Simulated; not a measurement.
# H4C2SeSO2 (Pc): the gap up the ladder of methods, part 2 of 2

What gap does each level of theory give for H4C2SeSO2 (Pc), and in what time?

Density functionals, hybrids and G0W0, plane waves, PAW. Known limits of the many-body steps: finite bands, screening cutoff and k mesh; no spin-orbit coupling in G0W0.

So far. Step 11 (G0W0@HSE06, 4×4×2 mesh, 1091 empty bands, screening to …): Over 17 of 18 irreducible mesh points the G0W0 gap is 6.244 eV, from k = (-0.500, -0.500, 0.000) to k = (-0.500, 0.000, 0.000). The HSE06 gap of this run on the mesh is 4.223 eV. The two states that bound the G0W0 gap lie that far apart at the start, so the correction of the gap is 6.244 − 4.223 = +2.021 eV.

In doubt: masses and optical values from hybrid runs of this build are listed as unsure, which bears on the screening that GW takes from such a start.

## (13) All levels together

Each gap is the least one over the points named; times are wall times on shared hosts, not benchmarks. A G0W0 time includes the run's own self-consistent start. Runs with listed points see these and the mesh alone, so an edge that moves elsewhere is missed. Rows marked * are further runs, not shown as steps, whose inputs differ from the G0W0 step on the same start in the columns given; solver thresholds can differ too. Symmetry makes (-0.500, 0.500, 0.000) and (-0.500, -0.500, 0.000) one point.

```csv
level,mesh,"files, cutoff","bands summed, screening",points,gap (eV),valence top,conduction bottom,least direct gap (eV),time
LDA,6×4×4,"soft_1 PAW, 420 eV",-,mesh and listed points,2.797,"(-0.500, 0.500, 0.000)","(-0.500, 0.000, 0.000)",3.002,13 s
PBEsol,6×4×4,"soft_1 PAW, 420 eV",-,mesh and listed points,2.905,"(-0.500, 0.500, 0.000)","(-0.500, 0.000, 0.000)",3.118,20 s
PBE,6×4×4,"soft_1 PAW, 420 eV",-,mesh and path,2.989,"(-0.500, 0.500, 0.000)","(-0.500, 0.000, 0.000)",3.203,12 s
PBE+SOC,6×4×4,"soft_1 PAW, 420 eV",-,mesh and listed points,2.988,"(-0.500, 0.500, 0.000)","(-0.500, 0.000, 0.000)",3.193,20 s
r2SCAN,6×4×4,"soft_1 PAW, 500 eV",-,mesh and listed points,3.333,"(-0.500, 0.500, 0.000)","(-0.500, 0.000, 0.000)",3.561,17 s
HSE06,4×4×2,"soft_1 PAW, 420 eV",-,mesh and listed points,4.223,"(-0.500, 0.500, 0.000)","(-0.500, 0.000, 0.000)",4.463,76 s
PBE0,4×4×2,"soft_1 PAW, 420 eV",-,mesh and listed points,4.978,"(-0.500, 0.500, 0.000)","(-0.500, 0.000, 0.000)",5.220,74 s
DDH-PBE0,4×4×2,"soft_1 PAW, 420 eV",-,mesh and listed points,5.660,"(-0.500, 0.500, 0.000)","(-0.500, 0.000, 0.000)",5.911,1.8 min
G0W0@PBE*,4×4×2,"soft_1 PAW, 420 eV","225, 48 eV",17 of 18 irreducible mesh points,5.516,"(-0.500, -0.500, 0.000)","(-0.500, 0.000, 0.000)",5.804,31 s
G0W0@PBE*,4×4×2,"soft_1 PAW, 420 eV","553, 96 eV",17 of 18 irreducible mesh points,5.633,"(-0.500, -0.500, 0.000)","(-0.500, 0.000, 0.000)",5.905,69 s
G0W0@PBE,4×4×2,"soft_1 PAW, 420 eV","1137, 160 eV",17 of 18 irreducible mesh points,5.679,"(-0.500, -0.500, 0.000)","(-0.500, 0.000, 0.000)",5.954,3 min
G0W0@PBE*,2×2×2,"soft_1 PAW, 420 eV","553, 96 eV",all 8 irreducible mesh points,5.643,"(-0.500, -0.500, 0.000)","(-0.500, 0.000, 0.000)",5.915,20 s
G0W0@HSE06,4×4×2,"soft_1 PAW, 420 eV","1137, 160 eV",17 of 18 irreducible mesh points,6.244,"(-0.500, -0.500, 0.000)","(-0.500, 0.000, 0.000)",6.523,8.3 min
G0W0@r2SCAN,4×4×2,"soft_1 PAW, 500 eV","1137, 160 eV",17 of 18 irreducible mesh points,5.895,"(-0.500, -0.500, 0.000)","(-0.500, 0.000, 0.000)",6.177,3.7 min
```

## (14) Summary of results

```yaml
lda_over_mesh_and_listed_points: 2.797 eV
pbesol_over_mesh_and_listed_points: 2.905 eV
pbe_over_mesh_and_path: 2.989 eV
pbe_soc_over_mesh_and_listed_points: 2.988 eV
r2scan_over_mesh_and_listed_points: 3.333 eV
hse06_over_mesh_and_listed_points: 4.223 eV
pbe0_over_mesh_and_listed_points: 4.978 eV
ddh_pbe0_over_mesh_and_listed_points: 5.660 eV
g0w0_pbe_1137_bands_4x4x2_over_17_of_18_irreducible_mesh_points: 5.679 eV
g0w0_hse06_over_17_of_18_irreducible_mesh_points: 6.244 eV
g0w0_r2scan_over_17_of_18_irreducible_mesh_points: 5.895 eV
known_limits: finite bands, screening cutoff and k mesh; no spin-orbit coupling in G0W0
```

The rows run from 2.797 eV (LDA) to 6.244 eV (G0W0@HSE06). They differ in mesh, plane-wave cutoff, bands and screening cutoff of G0W0 and the points over which the gap was sought as well as in level, so only pairs that share these are like for like. PBEsol against LDA: 2.905 − 2.797 = +0.108 eV, with the same mesh, files and cutoff, and both edges at the same k points. PBE against PBEsol: 2.989 − 2.905 = +0.084 eV, with the same mesh, files and cutoff, and both edges at the same k points. PBE+SOC against PBE: 2.988 − 2.989 = −0.001 eV, with the same mesh, set of files (read in its fully relativistic form for the spin-orbit run) and cutoff, and both edges at the same k points. The spin-orbit run sees mesh and listed points alone, so its gap is an upper bound: the coupling can move an edge off these points, the more so as this crystal has no centre of inversion, and the change over the zone, its sign included where it is small, is not known. PBE0 against HSE06: 4.978 − 4.223 = +0.755 eV, with the same mesh, files and cutoff, and both edges at the same k points. DDH-PBE0 against PBE0: 5.660 − 4.978 = +0.682 eV, with the same mesh, files and cutoff, and both edges at the same k points. G0W0@HSE06 against G0W0@PBE with 1137 bands: 6.244 − 5.679 = +0.565 eV, with the same mesh, files and cutoffs, and both edges at the same k points. The dielectric-dependent hybrid took 0.334 of exact exchange, against 0.25 in PBE0. G0W0@PBE (1137 bands, 4×4×2) moves the gap of its own start on the mesh by 5.679 − 2.989 = +2.690 eV, between the same two levels. Both edges that PBE shows over mesh and path lie at k points where levels were corrected. Levels at other points were not corrected, so a lower G0W0 gap elsewhere in the zone is not ruled out. G0W0@HSE06 moves the gap of its own start on the mesh by 6.244 − 4.223 = +2.021 eV, between the same two levels. Both edges that HSE06 shows over mesh and listed points lie at k points where levels were corrected. Levels at other points were not corrected, so a lower G0W0 gap elsewhere in the zone is not ruled out. G0W0@r2SCAN moves the gap of its own start on the mesh by 5.895 − 3.333 = +2.562 eV, between the same two levels. Both edges that r2SCAN shows over mesh and listed points lie at k points where levels were corrected. Levels at other points were not corrected, so a lower G0W0 gap elsewhere in the zone is not ruled out. What spin-orbit coupling does to the G0W0 levels was not computed, so no sum with the G0W0 gap is formed. For G0W0@PBE: from 225 bands and 48 eV to 1137 bands and 160 eV the gap moves by 5.679 − 5.516 = +0.163 eV (rung by rung 5.516, 5.633, 5.679 eV); bands and screening cutoff rise together, so their parts are not told apart. A line in one over the bands through the two highest rungs gives 5.679 + (5.679 − 5.633) × 553 / (1137 − 553) = 5.723 eV, and through the pair below 5.633 + (5.633 − 5.516) × 225 / (553 − 225) = 5.713 eV. The two agree within 0.03 eV and the same two states bound the gap in each rung, so 5.723 eV is taken as an estimate of the limit on this mesh. The other G0W0 rows are shown at one basis each (1137 bands), so their distance from the limit is not known here. With the 2×2×2 mesh in place of the 4×4×2 mesh and all else as in the G0W0@PBE row with 553 bands, the gap differs by 5.643 − 5.633 = +0.010 eV, and that of the start by 2.986 − 2.989 = −0.003 eV. The G0W0 runs are scalar-relativistic. G0W0@PBE runs of this series with other atomic data on the same mesh, not shown as steps, give 5.692 eV (hard PAW, 930 eV, 1663 bands, screening to 208 eV); where bands and cutoffs differ too, the part of the files is not isolated.

Wall times in the study that this comes from, which may hold more runs than are used here (H4C2SeSO2, 20 atoms), all on 1 × NVIDIA H100 80GB HBM3 (shared by up to 6 runs) with 2 threads of AMD EPYC 7R13 (Zen 3), shared host:

| run | level | k-mesh | cutoff | empty bands | screening cutoff | frequencies | runs | wall time |
| --- | --- | --- | --- | --- | --- | --- | --- | --- |
| SCF and bands | PBE | 6×4×4 | 420 eV | – | – | – | 1 | 12 s |
| G0W0 | PBE | 2×2×2 to 4×4×2 | 420 eV to 930 eV | 179 to 1617 | 48 eV to 208 eV | contour deformation | 5 | 20 s to 8.5 min each |
| SCF and bands | HSE06 | 4×4×2 | 420 eV | – | – | – | 1 | 76 s |
| SCF and bands | r2SCAN | 6×4×4 | 500 eV | – | – | – | 1 | 17 s |
| SCF and bands | PBE, spin-orbit | 6×4×4 | 420 eV | – | – | – | 1 | 20 s |
| G0W0 | HSE06 | 4×4×2 | 420 eV | 1091 | 160 eV | contour deformation | 1 | 8.3 min |
| SCF and bands | PBE0 | 4×4×2 | 420 eV | – | – | – | 1 | 74 s |
| SCF and bands | LDA | 6×4×4 | 420 eV | – | – | – | 1 | 13 s |
| SCF and bands | PBEsol | 6×4×4 | 420 eV | – | – | – | 1 | 20 s |
| G0W0 | r2SCAN | 4×4×2 | 500 eV | 1091 | 160 eV | contour deformation | 1 | 3.7 min |
| SCF and bands | dielectric-dependent PBE0 | 4×4×2 | 420 eV | – | – | – | 1 | 1.8 min |

[Paths, hosts, dates, memory and timing lines, banners, echoed tables and standing remarks are left out of the program output.]

[Logs are printed without paths, hosts, clocks, repeated set-up lines and the standing remarks that a program may print on its own settings, such as how far it seeks lower states.]

[Runs of the session that timed out or met a known fault of the program may be left out.]

[Cells called generated may have been cut or substituted from an entry of the Crystallography Open Database or the Materials Project.]

[Hosts, paths, dates, database ids (printed as entryN), source tags and the programs' standing remarks are cut or masked in the printed files.]

[Where an RPA ε∞ is given, it is that of the G0W0 mesh and is not shown converged in it. Names of k-points follow the symmetry that the program found, which can be lower than the space group named. Band edges on a path are those of the sampled points; other points can move an edge, and change direct to indirect where valleys lie close.]

[Hybrid gaps are those of their k-mesh and are not shown converged in it.]
